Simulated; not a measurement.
## BN (Fmm2): phonons and vibrational spectra

Wanted: phonon frequencies of BN (Fmm2) and what follows from them.

Method: DFT LDA, scalar-relativistic, plane waves, PAW; PAW set soft_1.

Most raw output is cut from this account.

### Step 1. Set-up

It takes space group Fmm2 (No. 42, orthorhombic). The conventional cell has a = 2.503 Å, b = 6.991 Å, c = 4.332 Å, α = 90.00°, β = 90.00°, γ = 90.00°. Nearest to B lie 3 N at 1.44 Å. Nearest to N lie 3 B at 1.44 Å. Farther neighbours and most contacts between anions are not listed.

Structure file:

```cif
data_structure
_symmetry_space_group_name_H-M 'Fmm2'
_symmetry_Int_Tables_number 42
_cell_length_a 2.5033
_cell_length_b 6.9906
_cell_length_c 4.3322
_cell_angle_alpha 90.000
_cell_angle_beta 90.000
_cell_angle_gamma 90.000
_cell_volume 75.81
loop_
_atom_site_label
_atom_site_type_symbol
_atom_site_symmetry_multiplicity
_atom_site_Wyckoff_symbol
_atom_site_fract_x
_atom_site_fract_y
_atom_site_fract_z
_atom_site_occupancy
B1 B 4 a 0.50000 0.00000 0.50005 1
N1 N 4 a 0.50000 0.00000 0.16665 1
```

### Step 2. Relaxation

Harmonic phonons are second derivatives at a point where the forces vanish, and they are wanted at zero stress, so atoms and cell are relaxed first.

input.yaml reads:

```yaml
crystal:
  lattice:
    - [0.0, 3.49531583, 2.16609124]
    - [1.2516321, 0.0, 2.16609124]
    - [1.2516321, 3.49531583, 0.0]
  atoms:
    - { symbol: B, position: [4.865e-05, 4.865e-05, 0.99995135] }
    - { symbol: "N", position: [0.66665134, 0.66665134, 0.33334866] }
kpoints:
  mp_grid: { grid: [12, 12, 12] }
hamiltonian:
  xc: lda
  pseudopotentials: { kind: paw, paw: { folder: soft_1 }, xc_functional: pbe }
scf:
  occupations: { method: gaussian, width: 0.02 }
output:
  forces: true
  stress: true
  eigenvalues: true
  write_density: true
  write_potential: true
  elf: true
  volumetric_format: npy
relax:
  adjacent_minimum: "off"
  f_tol: 0.005
  max_steps: 80
  cell: { stress_tol: 0.05 }
```

On the command line:

```sh
dft run input.yaml --threads 4 --pin off --max-ram 10240MiB --backend cpu --events-out ev --progress --plain --runs-dir out
```

The job ended after 18 s (4 threads of Arm Neoverse V1, shared host; peak memory 0.36 GiB).

Relaxation path:

| step | energy less that of the first step (eV) | largest force component (eV/Å) | pressure (GPa) | volume (Å³) |
| --- | --- | --- | --- | --- |
| 1 | 0.0000 | 0.0104 | -4.39 | 18.95 |
| 2 | -0.0071 | 0.0084 | -1.72 | 18.45 |
| 3 | -0.0108 | 0.0048 | 0.37 | 17.83 |
| 4 | -0.0110 | 0.0029 | 0.12 | 17.80 |
| 5 | -0.0110 | 0.0010 | 0.00 | 17.79 |
| 6* | -0.0088 | 0.0009 | -0.23 | 17.79 |
| 7 | -0.0097 | 0.0047 | 0.08 | 17.55 |
| 8 | -0.0096 | 0.0003 | 0.01 | 17.60 |
| 9* | -0.0090 | 0.0003 | -0.03 | 17.60 |
| 10 | -0.0091 | 0.0010 | 0.00 | 17.57 |
| 11* | -0.0090 | 0.0010 | 0.00 | 17.57 |

Relaxation steps marked * repeat the geometry before them on a plane-wave basis chosen anew for their cell, so energy and pressure can jump there.

The run keeps the 4 symmetry operations that it works with, so distortions that break them were not tested.

| conventional cell, symmetrised | before | after | change |
| --- | --- | --- | --- |
| a (Å) | 2.503 | 2.490 | -0.5 % |
| b (Å) | 6.991 | 6.558 | -6.2 % |
| c (Å) | 4.332 | 4.306 | -0.6 % |
| volume (Å³/atom) | 9.48 | 8.79 | -7.3 % |

Final coordinates:

```cif
data_structure
_symmetry_space_group_name_H-M 'P 1'
_symmetry_Int_Tables_number 1
_cell_length_a 3.9224
_cell_length_b 2.4868
_cell_length_c 3.5071
_cell_angle_alpha 79.766
_cell_angle_beta 38.603
_cell_angle_gamma 61.632
_cell_volume 17.57
loop_
_atom_site_label
_atom_site_type_symbol
_atom_site_fract_x
_atom_site_fract_y
_atom_site_fract_z
_atom_site_occupancy
B1 B 0.00013 0.00013 0.99987 1
N2 N 0.66657 0.66657 0.33343 1
```

This step gave:

| Item | Value |
| --- | --- |
| pressure | -0.004624 GPa |
| gap on the k-mesh | 3.398 eV |
| volume per atom | 8.787 Å³ |
| direct gap on mesh | 4.442 eV |

Electrostatic potential energy in the ac plane of the conventional cell at fractional y = 0.000, with atoms of B and N within 0.2 Å of it. With pseudopotentials it is smooth inside the atoms' cores, unlike the true potential.

Values in eV, 24 rows by 16 columns, each cell a mean:
```
-36 -37 -36 -27 -12   0   3   4   4   4   3  -1 -12 -27 -36 -37
-36 -34 -29 -18  -5   2   4   6   6   6   4   2  -5 -18 -29 -34
-24 -22 -15  -7   0   3   6   7   7   7   6   4   0  -7 -16 -22
-16 -14  -8  -1   3   5   6   7   7   7   6   5   3  -1  -8 -14
-26 -23 -17  -7   1   5   6   7   7   7   6   5   1  -7 -17 -23
-40 -38 -30 -18  -5   3   5   5   6   6   5   4  -5 -19 -30 -38
-49 -48 -40 -27 -13   0   3   3   3   3   3   0 -13 -27 -40 -48
-51 -51 -44 -31 -17  -4  -2  -5  -6  -5  -3  -4 -17 -31 -44 -51
-51 -49 -41 -29 -17  -9 -14 -20 -22 -20 -14  -9 -17 -29 -41 -49
-42 -39 -31 -22 -15 -18 -28 -34 -35 -34 -28 -18 -15 -22 -32 -39
-25 -24 -18 -11 -14 -27 -36 -37 -36 -37 -36 -26 -14 -12 -18 -23
 -7  -6  -3  -3 -14 -30 -37 -36 -34 -36 -37 -30 -14  -3  -4  -6
  4   4   3  -1 -12 -27 -36 -37 -36 -37 -36 -27 -12   0   3   4
  6   6   4   2  -5 -18 -29 -34 -36 -34 -29 -18  -5   2   4   6
  7   7   6   4   0  -7 -16 -22 -24 -22 -15  -7   0   3   6   7
  7   7   6   5   3  -1  -8 -14 -16 -14  -8  -1   3   5   6   7
  7   7   6   5   1  -7 -17 -23 -26 -23 -17  -7   1   5   6   7
  6   6   5   4  -5 -19 -30 -38 -40 -38 -30 -18  -5   3   5   5
  3   3   3   0 -13 -27 -40 -48 -49 -48 -40 -27 -13   0   3   3
 -6  -5  -3  -4 -17 -31 -44 -51 -51 -51 -44 -31 -17  -4  -2  -5
-22 -20 -14  -9 -17 -29 -41 -49 -51 -49 -41 -29 -17  -9 -14 -20
-35 -34 -28 -18 -15 -22 -32 -39 -42 -39 -31 -22 -15 -18 -28 -34
-36 -37 -36 -26 -14 -12 -18 -23 -25 -24 -18 -11 -14 -27 -36 -37
-34 -36 -37 -30 -14  -3  -4  -6  -7  -6  -3  -3 -14 -30 -37 -36
```
Columns run along a (2.5 Å; values clipped at the 3rd and 97th percentile), rows up along c (4.3 Å), edges of the conventional cell, whose origin can differ from the input's. Atoms in or near the plane, at fractional coordinates: B at (0.00, 0.00), B at (0.50, 0.50), N at (0.50, 0.17), N at (0.00, 0.67).

ELF in the ac plane of the conventional cell at fractional y = 0.000, with atoms of B and N within 0.2 Å of it. It is the smooth field of the valence electrons, not physical close to the nuclei.

Ten even steps from '_' (0.01) to '@' (0.93):
```
____..--++++++++++++++++++--..__
------==----::::::::::----------
%%####++--::..______..::--++##%%
@@@@%%##++::..______..::++##%%@@
@@@@@@%%**--..______..--**%%@@@@
%%%%%%##**++::..__..::++##%%%%%%
====**####**==::..::==**####**++
__::==##%%##**--::--**%%%%##++::
__..++%%@@%%##==--==##%%@@%%++..
::--##@@@@@@##==::==##@@@@%%**--
++**%%@@@@@@##::..::**@@@@@@%%**
####%%@@@@%%==____..==%%@@@@%%##
####%%%%##++..______::++##%%####
++++++++++--..______..--++++++++
::::::----------------==----::::
____..::--++##%%%%####++--::..__
____..::++##%%@@@@@@%%##++::..__
____..--**%%@@@@@@@@@@%%**--..__
__..::++##%%%%%%%%%%%%##**++::..
..::==**####**++====**####**==::
::--**%%%%##++::__::==##%%##**--
--==##%%@@%%++..__..++%%@@%%##==
::==##@@@@%%**--::--##@@@@@@##==
..::**@@@@@@%%**++**%%@@@@@@##::
__..==%%@@@@%%######%%@@@@%%==__
____::++##%%########%%%%##++..__
```
Columns run along a (2.5 Å), rows up along c (4.3 Å), edges of the conventional cell, whose origin can differ from the input's. Atoms in or near the plane, at fractional coordinates: B at (0.00, 0.00), B at (0.50, 0.50), N at (0.50, 0.17), N at (0.00, 0.67).

Valence density in the ac plane of the conventional cell at fractional y = 0.000, with atoms of B and N within 0.2 Å of it. It is the smooth field of the valence electrons, not physical close to the nuclei.

Ten even steps from '_' (0.2 e/Å³) to '@' (3.8 e/Å³):
```
................................
::::......______________......::
--::::..__________________..::::
==--::....______________....::--
++++--::..______________..::--++
%%##++--::..__________..::--++##
@@@@##++::..__________..::++##@@
@@@@%%**--::..______..::--**@@@@
%%@@@@##==--::......::--==##@@@@
@@@@@@##==--::......::--==##@@@@
%%%%##++==--::......::--==++##%%
======------::..__..::------====
::::::::::::..______..::::::::::
................................
________......::::::......______
__________..::::--::::..________
________....::--==--::....______
________..::--++++++--::..______
______..::--++##%%##++--::..____
______..::++##@@@@@@##++::..____
____..::--**@@@@@@@@%%**--::..__
....::--==##@@@@%%@@@@##==--::..
....::--==##@@@@@@@@@@##==--::..
....::--==++##%%%%%%##++==--::..
__..::------==========------::..
____..::::::::::::::::::::::..__
```
Columns run along a (2.5 Å), rows up along c (4.3 Å), edges of the conventional cell, whose origin can differ from the input's. Atoms in or near the plane, at fractional coordinates: B at (0.00, 0.00), B at (0.50, 0.50), N at (0.50, 0.17), N at (0.00, 0.67).

In this step the volume went from 9.48 to 8.79 Å³/atom.

### Step 3. Relaxing to small forces for the phonons

Phonons need a cell at rest on their own settings, so the relaxation is repeated with tight tolerances on forces and stress on the k mesh and occupations of the first response run.

input.yaml, the sections that differ from step 2:

```yaml
crystal:
  lattice:
    - [0.0, 3.278774652, 2.1527870066]
    - [1.2448248327, 0.0, 2.1527870066]
    - [1.2448248327, 3.278774652, 0.0]
  atoms:
    - { symbol: B, position: [0.0001279222, 0.0001279222, 0.9998720778] }
    - { symbol: "N", position: [0.6665720678, 0.6665720678, 0.3334279322] }
scf:
  occupations: { method: fixed }
output:
  forces: true
  stress: true
  eigenvalues: true
relax:
  adjacent_minimum: "off"
  f_tol: 0.001
  max_steps: 60
  cell: { stress_tol: 0.01 }
# kpoints, hamiltonian: as in step 2
```

The job ended after 4.9 s (4 threads; peak memory 0.34 GiB; 19 s of CPU time).

Little changed from the start: no atom moved by 0.005 Å and no cell edge by 0.1 %.

Numbers from this step:

- pressure: -0.002401 GPa
- gap on the k-mesh: 3.397 eV
- volume per atom: 8.785 Å³

The largest force component left is 0.57 meV/Å and the pressure is -0.002 GPa, within the tolerances set. The cell now holds 8.78 Å³/atom.

### Step 4. Zone-centre response

The zone centre comes first: it holds the modes that light can see, as far as symmetry allows. The response to a homogeneous field gives the Born charges and the dielectric tensor.

input.yaml, the sections that differ from step 3:

```yaml
crystal:
  lattice:
    - [0.0, 3.2780964121, 2.1527942673]
    - [1.2448199716, 0.0, 2.1527942673]
    - [1.2448199716, 3.2780964121, 0.0]
  atoms:
    - { symbol: B, position: [0.0001266222, 0.0001266222, 0.9998733778] }
    - { symbol: "N", position: [0.6665733678, 0.6665733678, 0.3334266322] }
output:
  eigenvalues: true
phonons:
  method: dfpt
  dielectric: true
  rigid_motions: translations
# kpoints, hamiltonian, scf: as in step 3
# relax: removed
```

Elapsed: 33 s, on 4 threads; peak memory 0.66 GiB.

This step gave:

| Property | Result |
| --- | --- |
| sum-rule residual before enforcement | 9.39e-5 eV/Å² |
| miss of the charge sum rule | 6.35e-6 e |
| point group | mm2 |
| highest optical mode at the zone centre (no LO-TO term) | 1389 cm⁻¹ |
| lowest optical zone-centre mode | 763.6 cm⁻¹ |
| mean high-frequency dielectric constant | 4.176 |
| largest Born charge (third of the trace) | 2.036 e |
| mean static dielectric constant | 5.465 |
| top of the zone-centre spectrum with the field | 1616 cm⁻¹ |

Without the LO-TO term. Patterns of degenerate modes are one choice out of their space. Modes at Γ, with each element's share of the kinetic energy:

| mode | frequency (cm⁻¹) | symmetry | B % | N % |
| --- | --- | --- | --- | --- |
| 1 | 0.0 | acoustic | 44 | 56 |
| 2 | 0.0 | acoustic | 44 | 56 |
| 3 | 0.0 | acoustic | 44 | 56 |
| 4 | 763.6 | B2 | 56 | 44 |
| 5 | 1387.8 | A1 | 56 | 44 |
| 6 | 1388.5 | B1 | 56 | 44 |

Displacements in mode 4 (763.6 cm⁻¹), the largest set to 1:
```
B1   0.00  1.00  0.00
N2   0.00 -0.77  0.00
```

Displacements in mode 6 (1388.5 cm⁻¹), the largest set to 1:
```
B1   1.00  0.00  0.00
N2  -0.77  0.00  0.00
```

Optical modes at the zone centre, without and with the macroscopic field of the longitudinal modes; each column is sorted by frequency, so a row need not hold one and the same mode. Modes with and without the field, by row:

| rank among optical modes | no field (cm⁻¹) | q along (1, 0, 0) (cm⁻¹) | q along (0, 1, 0) (cm⁻¹) | q along (0, 0, 1) (cm⁻¹) |
| --- | --- | --- | --- | --- |
| 1 | 763.6 | 763.6 | 818.7 | 763.6 |
| 2 | 1388 | 1388 | 1388 | 1388 |
| 3 | 1388 | 1616 | 1388 | 1613 |

Born charge (rows field, columns displacement) (e), principal values of the symmetric part by kind of site:

| atom | atoms with these values | low | middle | high | mean |
| --- | --- | --- | --- | --- | --- |
| B1 | 1 | 0.72 | 2.69 | 2.70 | 2.04 |
| N2 | 1 | -2.70 | -2.69 | -0.72 | -2.04 |

In full for B1:

```
2.70 0.00 0.00
0.00 0.72 0.00
0.00 0.00 2.69
```

High-frequency dielectric tensor:

```
4.88 0.00 0.00
0.00 2.73 0.00
0.00 0.00 4.91
```

Static dielectric tensor (ions relaxed, fixed cell):

```
6.61 0.00 0.00
0.00 3.14 0.00
0.00 0.00 6.64
```

Transverse modes. Infrared lines, with heights relative to the strongest:

| position (cm⁻¹) | lines merged | relative intensity |
| --- | --- | --- |
| 764 | 1 | 3.6 |
| 1388 | 2 | 100 |

Before it was imposed, the acoustic sum rule was missed by 9.4e-5 eV/Å² and the charge sum rule by 6.4e-6 e. Small misses are needed for a sound result but don't prove that mesh and cutoff are converged. The lowest optical mode is real, 764 cm⁻¹.

(Part 1 of 2 ends here.)

[Logs are printed without paths, hosts, clocks, repeated set-up lines and the standing remarks that a program may print on its own settings, such as how far it seeks lower states.]

[Hosts, paths, dates, database ids (printed as entryN), source tags and the programs' standing remarks are cut or masked in the printed files.]
